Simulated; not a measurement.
## Cost against accuracy in the optics of TiS2

Aim: to see which settings the spectrum of TiS2 depends on, and what each costs. The cell comes from an older database entry, whose edges can differ from later determinations, mostly by under a per cent.

Calculated with an electronic-structure code; DFT, PBE, plane-wave PAW, default files, scalar-relativistic, independent-particle optical response without local fields.

Report form: the programs' logs are mostly left out.

The database entry behind the starting cell is an old determination (1949), so it need not match the best structure at ambient conditions.

### 1. The starting structure

The structure is trigonal, space group P-3m1 (No. 164). Conventional cell: a = 3.412 Å, b = 3.412 Å, c = 5.695 Å, α = 90.00°, β = 90.00°, γ = 120.00°. Nearest to Ti lie 6 S at 2.43 Å. Nearest to S lie 3 Ti at 2.43 Å. Farther neighbours and most contacts between anions are not listed.

### 2. Spectrum

The spectrum is a sum over vertical transitions between filled and empty bands at the fixed density, so many empty bands are needed.

The input, input.yaml:

```yaml
crystal:
  lattice:
    - [3.412, 0.0, 0.0]
    - [-1.706, 2.9548786777, 0.0]
    - [0.0, 0.0, 5.695]
  atoms:
    - { symbol: Ti, position: [0.0, 0.0, 0.0] }
    - { symbol: S, position: [0.6666666667, 0.3333333333, 0.75] }
    - { symbol: S, position: [0.3333333333, 0.6666666667, 0.25] }
kpoints:
  mp_grid: { grid: [10, 10, 5] }
scf:
  occupations: { method: fermi_dirac, width: 0.05 }
hamiltonian:
  xc: pbe
  pseudopotentials: { kind: paw }
output:
  optics:
    e_range: [0, 22]
    de: 0.05
    sigma: 0.1
    drude_damping: 0.1
    nscf_kmesh: { grid: [15, 15, 8] }
    bands: { spectra_wanted_up_to: 22 }
```

The run is started by

```bash
dft run input.yaml --threads 4 --pin off --max-ram 8192MiB --backend cpu --events-out ev --progress --plain --runs-dir out
```

It took 2.5 min on 4 threads of Intel Xeon 6975P-C (Granite Rapids), shared host; peak memory 1.7 GiB.

Read-outs, printed or worked out from the files:

```
main peak of the optical conductivity above 1 eV, first axis : 9.962 eV
Drude plasma energy, first axis                              : 1.197 eV
bands summed                                                 : 49
spectra valid up to                                          : 32.00 eV
program's estimate of the k-sum error in Im epsilon          : 0.02 %
electrons in the f-sum                                       : 17.75
```

The Im ε by photon energy; read off at these points:

```tsv
photon energy (eV)	E ∥ x or y	E ∥ z
0.50	6.39	0.766
1.00	14.8	9.23
1.30	20.7	12.6
1.50	30.0	10.6
2.00	16.9	5.96
2.50	5.62	3.94
3.00	8.11	3.88
3.50	10.8	7.50
4.00	10.8	12.4
4.10	10.9	13.0
4.35	12.2	11.2
4.50	11.6	10.4
5.00	8.14	9.60
5.50	5.60	6.17
6.00	5.16	5.73
6.50	2.78	3.88
7.00	1.29	2.76
7.50	1.55	3.21
8.00	1.88	3.49
8.50	2.73	4.02
9.00	4.31	6.76
9.50	5.12	5.13
10.00	5.64	4.83
10.50	3.94	3.54
11.00	4.42	4.95
11.50	3.85	4.73
12.00	3.28	3.35
12.50	2.94	3.18
13.00	2.53	2.41
13.50	2.48	2.43
14.00	1.92	1.69
14.50	1.45	1.13
15.00	1.13	0.947
15.50	0.882	0.816
16.00	0.664	0.683
16.50	0.625	0.614
17.00	0.549	0.534
17.50	0.501	0.563
18.00	0.395	0.555
18.50	0.298	0.349
19.00	0.217	0.225
19.50	0.192	0.174
20.00	0.188	0.163
20.50	0.165	0.145
21.00	0.163	0.115
21.50	0.132	0.132
22.00	0.119	0.122
```

### 3. Sum at the mesh points, 14×14×8

Without k·p interpolation the sum runs over the mesh points alone, as most programs do it; it is cheaper and noisier.

input.yaml: that of step 2 with these lines changed.

```diff
@@ -22,3 +22,4 @@
     drude_damping: 0.1
-    nscf_kmesh: { grid: [15, 15, 8] }
+    nscf_kmesh: { grid: [14, 14, 8] }
+    kdotp_interpolation: "off"
     bands: { spectra_wanted_up_to: 22 }
```

The job ended after 8 s (4 threads; peak memory 0.77 GiB; 26 s of CPU time).

This step gave:

| Property | Result |
| --- | --- |
| Drude plasma energy, first axis | 0.6861 eV |
| bands summed | 46 |
| spectra valid up to | 30.32 eV |
| electrons in the f-sum | 17.60 |

The sum runs over mesh points 0.15 Å⁻¹ apart with no interpolation, so peaks are partly noise of the mesh, and the Drude plasma energy, a sum over the Fermi surface, isn't converged.

The Im ε, E ∥ x or y has structure finer than the step of the table below, so its rows give means over 0.5 eV, whole bins alone (the curve runs from 0.3 to 22 eV). Peaks (eV: height): base run 1.55: 30.3, 4.35: 12.2, 9.95: 5.68; sum at the mesh points, 14×14×8 0.55: 17.5, 0.95: 26.3, 1.45: 35.9, 1.80: 29.3, 4.25: 13.3, 10.00: 6.04.

The runs together, line E ∥ x or y. Table of Im ε, E ∥ x or y by photon energy; means over each step:

```tsv
photon energy (eV)	base run	sum at the mesh points, 14×14×8
1.0	15.3	15.6
1.5	27.4	27.3
2.0	18.5	18.4
2.5	6.00	6.34
3.0	7.97	8.00
3.5	10.7	10.5
4.0	11.4	11.4
4.5	11.7	11.7
5.0	8.36	8.36
5.5	5.46	5.44
6.0	4.87	4.91
6.5	2.94	2.91
7.0	1.43	1.40
7.5	1.47	1.53
8.0	1.86	1.86
8.5	2.72	2.76
9.0	4.17	4.04
9.5	5.11	5.11
10.0	5.41	5.56
10.5	3.97	3.65
11.0	4.15	4.43
11.5	3.84	3.71
12.0	3.40	3.44
12.5	2.97	2.98
13.0	2.48	2.45
13.5	2.48	2.53
14.0	1.99	1.97
14.5	1.44	1.38
15.0	1.11	1.18
15.5	0.883	0.848
16.0	0.685	0.684
16.5	0.627	0.652
17.0	0.553	0.531
17.5	0.494	0.486
18.0	0.397	0.415
18.5	0.299	0.289
19.0	0.221	0.232
19.5	0.194	0.190
20.0	0.186	0.176
20.5	0.168	0.170
21.0	0.161	0.176
21.5	0.133	0.123
```

The Drude plasma energy along the first axis goes from 1.20 to 0.686 eV, in 5.2 % of the base run's time.

### 4. Norm-conserving files

Norm-conserving potentials need a higher cutoff and treat the core region otherwise than PAW, so they check the potentials.

This step: DFT, PBE, plane waves, norm-conserving files, scalar-relativistic, independent-particle optical response without local fields.

input.yaml: that of step 3 with these lines changed.

```diff
@@ -15,3 +15,3 @@
   xc: pbe
-  pseudopotentials: { kind: paw }
+  pseudopotentials: { kind: nc }
 output:
@@ -22,4 +22,3 @@
     drude_damping: 0.1
-    nscf_kmesh: { grid: [14, 14, 8] }
-    kdotp_interpolation: "off"
+    nscf_kmesh: { grid: [15, 15, 8] }
     bands: { spectra_wanted_up_to: 22 }
```

Elapsed: 2.5 min, on 4 threads; peak memory 2.8 GiB; 9.8 min of CPU time.

Numbers from this step:

| Item | Value |
| --- | --- |
| main peak of the optical conductivity above 1 eV, first axis | 9.968 eV |
| Drude plasma energy, first axis | 1.189 eV |
| bands summed | 49 |
| spectra valid up to | 32.02 eV |
| program's estimate of the k-sum error in Im epsilon | 0.05 % |
| electrons in the f-sum | 17.99 |

The Im ε, E ∥ x or y has structure finer than the step of the table below, so its rows give means over 1 eV, whole bins alone (the curve runs from 0.3 to 22 eV). Peaks (eV: height): base run 1.6: 30.3, 4.3: 12.2, 9.9: 5.68; norm-conserving files 1.6: 30.3, 4.3: 12.2, 9.9: 5.70.

The runs together, line E ∥ x or y. Table of Im ε, E ∥ x or y by photon energy; means over each step:

```tsv
photon energy (eV)	base run	norm-conserving files
1	16.8	16.8
2	18.4	18.4
3	7.85	7.79
4	11.5	11.5
5	8.51	8.56
6	4.55	4.57
7	1.67	1.69
8	1.92	1.92
9	4.05	4.04
10	5.10	5.12
11	3.98	4.01
12	3.47	3.52
13	2.53	2.57
14	2.00	2.04
15	1.11	1.14
16	0.712	0.729
17	0.557	0.572
18	0.399	0.413
19	0.228	0.236
20	0.184	0.190
21	0.157	0.161
```

The conductivity's main peak above 1 eV hardly moves (9.962 to 9.968 eV) and the Drude plasma energy along the first axis goes from 1.20 to 1.19 eV, at about the same cost.

### 5. All-electron LAPW

An all-electron basis checks the pseudopotential approximation; it sums at mesh points, without interpolation.

This step: DFT, PBE, all-electron LAPW, scalar-relativistic, independent-particle optical response without local fields.

input.yaml: that of step 4 with these lines changed.

```diff
@@ -15,3 +15,3 @@
   xc: pbe
-  pseudopotentials: { kind: nc }
+  pseudopotentials: { kind: all_electron, lapw: {} }
 output:
```

Wall time 20 s (4 threads); peak memory 0.8 GiB.

Numbers from this step:

| Property | Result |
| --- | --- |
| Drude plasma energy, first axis | 0.7377 eV |
| bands summed | 61 |
| spectra valid up to | 35.05 eV |
| electrons in the f-sum | 20.23 |

The sum runs over mesh points 0.14 Å⁻¹ apart with no interpolation, so peaks are partly noise of the mesh, and the Drude plasma energy, a sum over the Fermi surface, isn't converged.

The Im ε, E ∥ x or y has structure finer than the step of the table below, so its rows give means over 0.5 eV, whole bins alone (the curve runs from 0.3 to 22 eV). Peaks (eV: height): base run 1.55: 30.3, 4.35: 12.2, 9.95: 5.68; all-electron LAPW 0.55: 15.2, 0.95: 24.4, 1.40: 33.2, 1.80: 31.6, 4.35: 12.6, 9.85: 6.83.

The runs together, line E ∥ x or y. Table of Im ε, E ∥ x or y by photon energy; means over each step:

```tsv
photon energy (eV)	base run	all-electron LAPW
1.0	15.3	15.6
1.5	27.4	27.2
2.0	18.5	19.1
2.5	6.00	5.77
3.0	7.97	8.13
3.5	10.7	10.5
4.0	11.4	11.4
4.5	11.7	11.7
5.0	8.36	8.36
5.5	5.46	5.41
6.0	4.87	4.91
6.5	2.94	2.94
7.0	1.43	1.40
7.5	1.47	1.51
8.0	1.86	1.81
8.5	2.72	2.72
9.0	4.17	4.12
9.5	5.11	4.95
10.0	5.41	5.67
10.5	3.97	4.01
11.0	4.15	4.04
11.5	3.84	3.83
12.0	3.40	3.43
12.5	2.97	2.92
13.0	2.48	2.49
13.5	2.48	2.47
14.0	1.99	2.02
14.5	1.44	1.48
15.0	1.11	1.05
15.5	0.883	0.906
16.0	0.685	0.691
16.5	0.627	0.617
17.0	0.553	0.554
17.5	0.494	0.491
18.0	0.397	0.404
18.5	0.299	0.294
19.0	0.221	0.226
19.5	0.194	0.184
20.0	0.186	0.203
20.5	0.168	0.162
21.0	0.161	0.156
21.5	0.133	0.141
```

The Drude plasma energy along the first axis goes from 1.20 to 0.738 eV, in 13 % of the base run's time. Part of this change is the error of a sum at mesh points without interpolation, not the method.

### 6. Cost and result

Times are for 4 threads of Intel Xeon 6975P-C (Granite Rapids), shared host. Results by setting:

```tsv
no.	run	Drude plasma energy, first axis (eV)	time	memory (GiB)
1	spectrum	1.197	2.5 min	1.7
2	sum at the mesh points, 14×14×8 (k not converged)	0.6861	8 s	0.77
3	norm-conserving files	1.189	2.5 min	2.8
4	all-electron LAPW (k not converged)	0.7377	20 s	0.80
```

### 7. Results

```json
{
  "main peak of the optical conductivity above 1 eV, first axis": "9.96 eV",
  "Drude plasma energy, first axis": "1.20 eV"
}
```

The Drude plasma energy along the first axis moves most in “sum at the mesh points, 14×14×8” (-43 %) and “all-electron LAPW” (-38 %, partly through the sum over k). It changes by under 1 % in “norm-conserving files”. Along x the bare Drude plasma energy is 1.2 eV; Re ε first rises through zero at 0.22 eV, far lower, because interband transitions screen the carriers. Im ε is 13 there, so the loss peak at that energy is weak. Across the runs of step 6 the Drude plasma energy, first axis runs from 0.686 eV (sum at the mesh points, 14×14×8 (k not converged)) to 1.20 eV (spectrum), while the wall time spans a factor of 19. In the base run ε includes the program's bounded estimate of what the bands above those summed add. The carriers' damping of 0.1 eV is typed, not computed; at 0.8 eV the carriers give 2 % of Im ε along the first axis; the rest comes from the sum over bands, which at low energy also holds close bands and the noise of the mesh. The run has no spin polarisation; magnetic order or correlation, untested here, could change the spectrum. Bands touch or overlap by little at this level, so the carriers are few and their weight hangs on smearing, mesh and functional. The Fermi-Dirac width of 0.05 eV acts as an electron temperature of 580 K in the carriers' term.

[Logs are printed without paths, hosts, clocks, repeated set-up lines and the standing remarks that a program may print on its own settings, such as how far it seeks lower states.]

[Hosts, paths, dates, database ids (printed as entryN), source tags and the programs' standing remarks are cut or masked in the printed files.]
